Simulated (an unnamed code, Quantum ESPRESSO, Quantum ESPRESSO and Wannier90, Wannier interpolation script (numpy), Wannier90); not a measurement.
## CoH: anomalous Hall and Nernst conductivities from Wannier functions

Aim: the intrinsic anomalous Hall and Nernst conductivities of CoH, and how far they are converged.

Calculated with Quantum ESPRESSO and Wannier90; PBEsol, plane waves, spinors with spin–orbit coupling; Wannier interpolation.

This is a report of a sequence of runs, with most program output left out.

### Step 1. Set-up

Symmetry: Fm-3m, No. 225, cubic system. The conventional cell has a = 3.686 Å, b = 3.686 Å, c = 3.686 Å, α = 90.00°, β = 90.00°, γ = 90.00°. Nearest to Co lie 6 H at 1.84 Å. H has 6 Co at 1.84 Å nearest. Farther neighbours are not listed.

The cell is taken from the Materials Project. The cell comes from a database of computed structures and need not be a phase that has been made.

### Step 2. The state with spin–orbit coupling

Anomalous and spin Hall currents need spin–orbit coupling here, so the states are spinors from the start. The run fixes the density and the energy scale for the windows of the Wannier step. With the coupling on, the direction of the moments lowers the symmetry and decides which components may be finite.

Starting order: parallel moments, majority spin along (0.00, 0.00, 1.00).

Input file scf.in:

```
&control
  calculation = 'scf', prefix = 'w', outdir = './tmp', pseudo_dir = './pseudo'
/
&system
  ibrav = 0, nat = 2, ntyp = 2
  ecutwfc = 82
  occupations = 'smearing', smearing = 'fd', degauss = 0.003675
  nbnd = 31
  noncolin = .true., lspinorb = .true.
  starting_magnetization(1) = 0.176, angle1(1) = 0.0000, angle2(1) = 0.0000
/
&electrons
  conv_thr = 1e-09, mixing_beta = 0.4, mixing_mode = 'plain', electron_maxstep = 100
/
CELL_PARAMETERS angstrom
 0.00000000 1.84296171 1.84296171
 1.84296171 0.00000000 1.84296171
 1.84296171 1.84296171 0.00000000
ATOMIC_SPECIES
 Co 1.0 Co.upf
 H 1.0 H.upf
ATOMIC_POSITIONS crystal
 Co 0.00000000 0.00000000 0.00000000
 H 0.50000000 0.50000000 0.50000000
K_POINTS automatic
 10 10 10 0 0 0
```

The run is started by

```sh
$ OMP_NUM_THREADS=1 mpirun -n 2 pw.x -nk 2 -in scf.in > scf.out
```

Wall time 34 s (2 MPI ranks of Intel Xeon 6975P-C (Granite Rapids), shared host).

Numbers from this step:

| Item | Value |
| --- | --- |
| Fermi energy | 18.06 eV |
| magnetization | 0, 0, 1.21 μB |
| absolute magnetization | 1.33 μB |

Spin moment in the sphere by atom:

```
atom  x (μB)  y (μB)  z (μB)  size
 Co1    0.00    0.00    1.20  1.20
  H2    0.00    0.00   -0.02  0.02
```

The run ends ferromagnetic, in the typed pattern.

### Step 3. Reference path

A path that lies mostly off the mesh serves as the test of the interpolation.

Input file bands.in:

```
&control
  calculation = 'bands', prefix = 'w', outdir = './tmp', pseudo_dir = './pseudo', verbosity = 'low'
/
&system
  ibrav = 0, nat = 2, ntyp = 2
  ecutwfc = 82
  occupations = 'smearing', smearing = 'fd', degauss = 0.003675
  nbnd = 31
  noncolin = .true., lspinorb = .true.
  starting_magnetization(1) = 0.176, angle1(1) = 0.0000, angle2(1) = 0.0000
/
&electrons
  conv_thr = 1e-09, mixing_beta = 0.4, mixing_mode = 'plain', electron_maxstep = 100, diago_full_acc = .true.
/
CELL_PARAMETERS angstrom
 0.00000000 1.84296171 1.84296171
 1.84296171 0.00000000 1.84296171
 1.84296171 1.84296171 0.00000000
ATOMIC_SPECIES
 Co 1.0 Co.upf
 H 1.0 H.upf
ATOMIC_POSITIONS crystal
 Co 0.00000000 0.00000000 0.00000000
 H 0.50000000 0.50000000 0.50000000
K_POINTS crystal_b
6
 0.00000000 0.00000000 0.00000000 10
 0.50000000 0.00000000 0.50000000 10
 0.62500000 0.25000000 0.62500000 10
 0.37500000 0.37500000 0.75000000 10
 0.00000000 0.00000000 0.00000000 10
 0.50000000 0.50000000 0.50000000 10
```

The run is started by

```sh
$ OMP_NUM_THREADS=1 mpirun -n 2 pw.x -nk 2 -in bands.in > bands.out
```

Elapsed: 10 s, on 2 MPI ranks.

The run ended with an error.

### Step 4. States on the Wannier mesh

This interface needs every point of a uniform mesh, without symmetry, and many empty states for the outer window.

Input file nscf.in:

```
&control
  calculation = 'nscf', prefix = 'w', outdir = './tmp', pseudo_dir = './pseudo', verbosity = 'low'
/
&system
  ibrav = 0, nat = 2, ntyp = 2
  ecutwfc = 82
  occupations = 'smearing', smearing = 'fd', degauss = 0.003675
  nbnd = 50
  noncolin = .true., lspinorb = .true.
  starting_magnetization(1) = 0.176, angle1(1) = 0.0000, angle2(1) = 0.0000
  nosym = .true., noinv = .true.
/
&electrons
  conv_thr = 1e-09, mixing_beta = 0.4, mixing_mode = 'plain', electron_maxstep = 100, diago_full_acc = .true.
/
CELL_PARAMETERS angstrom
 0.00000000 1.84296171 1.84296171
 1.84296171 0.00000000 1.84296171
 1.84296171 1.84296171 0.00000000
ATOMIC_SPECIES
 Co 1.0 Co.upf
 H 1.0 H.upf
ATOMIC_POSITIONS crystal
 Co 0.00000000 0.00000000 0.00000000
 H 0.50000000 0.50000000 0.50000000
K_POINTS crystal
216
 0.0000000000 0.0000000000 0.0000000000 0.00462963
 0.0000000000 0.0000000000 0.1666666667 0.00462963
 0.0000000000 0.0000000000 0.3333333333 0.00462963
 ... (the rest of the uniform mesh)
```

The run is started by

```sh
$ OMP_NUM_THREADS=1 mpirun -n 2 pw.x -nk 2 -in nscf.in > nscf.out
```

It took 65 s on 2 MPI ranks.

### Step 5. Overlaps, projections and spin matrices

Overlaps between neighbouring points give spreads and the position operator; the spin matrices serve the spin current.

Input file pw2wan.in:

```
&inputpp
  outdir = './tmp', prefix = 'w', seedname = 'w'
  write_mmn = .true., write_amn = .true., write_spn = .true., spn_formatted = .true.
/
```

The run is started by

```sh
$ OMP_NUM_THREADS=1 mpirun -n 2 pw2wannier90.x -in pw2wan.in > pw2wannier90.out
```

It took 22 s on 2 MPI ranks; 43 s of CPU time.

### Step 6. Subspace and localisation

Wannier90 first disentangles the subspace, then fixes the gauge.

Input file w.win:

```
num_wann = 20
num_bands = 42
exclude_bands = 1-8
dis_win_max = 69.03
dis_froz_max = 21.06
dis_num_iter = 200
dis_conv_tol = 1e-7
dis_mix_ratio = 0.8
num_iter = 200
conv_tol = 1e-6
conv_window = 4
num_print_cycles = 50
guiding_centres = true
spinors = true
spn_formatted = true
write_u_matrices = true
begin projections
f=0.000000,0.000000,0.000000:s;p;d
f=0.500000,0.500000,0.500000:s
end projections
begin unit_cell_cart
ang
 0.00000000 1.84296171 1.84296171
 1.84296171 0.00000000 1.84296171
 1.84296171 1.84296171 0.00000000
end unit_cell_cart
begin atoms_frac
Co 0.00000000 0.00000000 0.00000000
H 0.50000000 0.50000000 0.50000000
end atoms_frac
mp_grid = 6 6 6
begin kpoints
 0.0000000000 0.0000000000 0.0000000000
 0.0000000000 0.0000000000 0.1666666667
 0.0000000000 0.0000000000 0.3333333333
 ... (the rest of the uniform mesh)
end kpoints
```

The run is started by

```sh
$ OMP_NUM_THREADS=1 mpirun -n 2 wannier90.x w > wannier90.out
```

Read from the output:

| Quantity | Value |
| --- | --- |
| gauge-invariant spread | 10.00 Å² |
| diagonal spread | 2.28e-6 Å² |
| off-diagonal spread | 6.036 Å² |
| total spread | 16.04 Å² |

### Step 7. Hall conductivity by postw90

postw90 sums the same curvature point by point at zero temperature, here on a coarse mesh as a check of size and sign.

Input file w.win:

```
(the same file with)
berry = true
berry_task = ahc
berry_kmesh = 24 24 24
berry_curv_adpt_kmesh = 3
berry_curv_adpt_kmesh_thresh = 100
fermi_energy_min = 17.0591
fermi_energy_max = 19.0591
fermi_energy_step = 0.1
```

The run is started by

```sh
$ OMP_NUM_THREADS=1 mpirun -n 2 postw90.x w > ahc.out
```

Hardware: 2 MPI ranks.

T = 0 K, mesh [24, 24, 24]. The anomalous Hall conductivity by shift of the Fermi energy, zero at the Fermi energy typed for the model:

```
shift of the Fermi energy (eV)  yz = zx (S/cm)  xy (S/cm)
                        -1.000            15.4       -411
                        -0.900            63.7      -2516
                        -0.800            -0.3      -1471
                        -0.700               0       -630
                        -0.600               0       -644
                        -0.500             6.9       -801
                        -0.400               0       -528
                        -0.300            -0.8       -524
                        -0.200               2       -297
                        -0.100               0       -282
                         0.000               0       -206
                         0.100            -1.8      -72.5
                         0.200               0       48.4
                         0.300            -1.2        300
                         0.400            -5.5        4.6
                         0.500           -33.2       1136
                         0.600            -1.9        416
                         0.700               0        514
                         0.800               0        527
                         0.900               0        290
                         1.000               0        259
```

The scan is centred on the Fermi energy typed for the model. At zero temperature and on this coarse mesh it is a rough check.

### Step 8. Interpolation on dense meshes

The Berry curvature peaks sharply where spin–orbit coupling splits states near the Fermi energy, so the sum is repeated on finer meshes, and a temperature smooths the occupation step.

A script takes Wannier90's subspace and gauge as they are, with no iterations of its own, and reads the exact spin matrices. Pairs of states closer than 0.02 eV are damped in the spin and orbital sums (the key broadening serves the optics alone). Meshes are rounded to multiples of the Wannier mesh, and the results are averaged over the point group, which imposes its zeros and equalities. Vectors are given as (σ_yz, σ_zx, σ_xy). The axis is that of the majority spin, which the programs print as a positive magnetization (up less down electrons); the magnetic moment of electrons points against their spin, so papers that count along it give the other sign.

Input file berry.in:

```
seed = w
model = wannier90
reduce_mesh = true
fermi_energy = 18.05911
temperature = 200
threads = 2
electrons = 10
moments = 0.000 0.000 1.197  0.000 0.000 -0.020
meshes = 30 30 30  66 66 66  96 96 96
outer_window = 5.29 69.03
frozen_window = 5.29 21.06
broadening = 0.05
plane = -0.0 -0.5 -0.5  0 1 0  0 0 1
plane_points = 61
node_window = 0.2
node_mesh = 14
```

The run is started by

```sh
$ python berry.py berry.in
```

Run time: 58 s. Hardware: 2 threads; peak memory 0.34 GiB.

The model could not be held against a path, so its sums are not taken as properties.

Read from the output:

```yaml
least_singular_value_of_the_projections: 0.2880
```

### Step 9. Spin Hall conductivity by postw90

postw90 gives one component by its own formula, as a check of size and sign.

Input file w.win:

```
(the same file with)
berry = true
berry_task = shc
shc_method = qiao
berry_kmesh = 24 24 24
shc_alpha = 1
shc_beta = 2
shc_gamma = 3
kubo_adpt_smr = false
kubo_smr_fixed_en_width = 0.05
fermi_energy_min = 17.0591
fermi_energy_max = 19.0591
fermi_energy_step = 0.1
```

The run is started by

```sh
$ OMP_NUM_THREADS=1 mpirun -n 2 postw90.x w > shc.out
```

T = 0 K, mesh [24, 24, 24]. Spin Hall conductivity, z:xy against shift of the Fermi energy, zero at the Fermi energy typed for the model:

```
shift of the Fermi energy (eV)  spin Hall conductivity, z:xy ((hbar/e) S/cm)
                        -1.000                                           275
                        -0.900                                          1154
                        -0.800                                           323
                        -0.700                                           135
                        -0.600                                            49
                        -0.500                                          -168
                        -0.400                                          33.7
                        -0.300                                          -174
                        -0.200                                          41.3
                        -0.100                                           7.4
                         0.000                                          73.8
                         0.100                                           160
                         0.200                                           192
                         0.300                                           270
                         0.400                                           353
                         0.500                                          1770
                         0.600                                           472
                         0.700                                           328
                         0.800                                           310
                         0.900                                           188
                         1.000                                           163
```

The scan is centred on the Fermi energy typed for the model. At zero temperature and on this coarse mesh it is a rough check.

### Step 10. Results

```yaml
hall_conductivities: none obtained
```

No Hall value is taken from this chain: the model could not be checked on a path, as told above.

[Logs and program files are shortened in this print: banners, set-up blocks, solver, clock and traceback lines can be left out without a mark of their own.]

[Logs are printed without paths, hosts, clocks, repeated set-up lines and the standing remarks that a program may print on its own settings, such as how far it seeks lower states.]

[Hosts, paths, dates, database ids (printed as entryN), source tags and the programs' standing remarks are cut or masked in the printed files.]

[Where a cell is said to come from a database of computed structures, the database is the Materials Project.]

[Lattice constants of own cells that a recipe calls measured were typed without a cited source.]

[This study's Quantum ESPRESSO runs used version 7.5.]
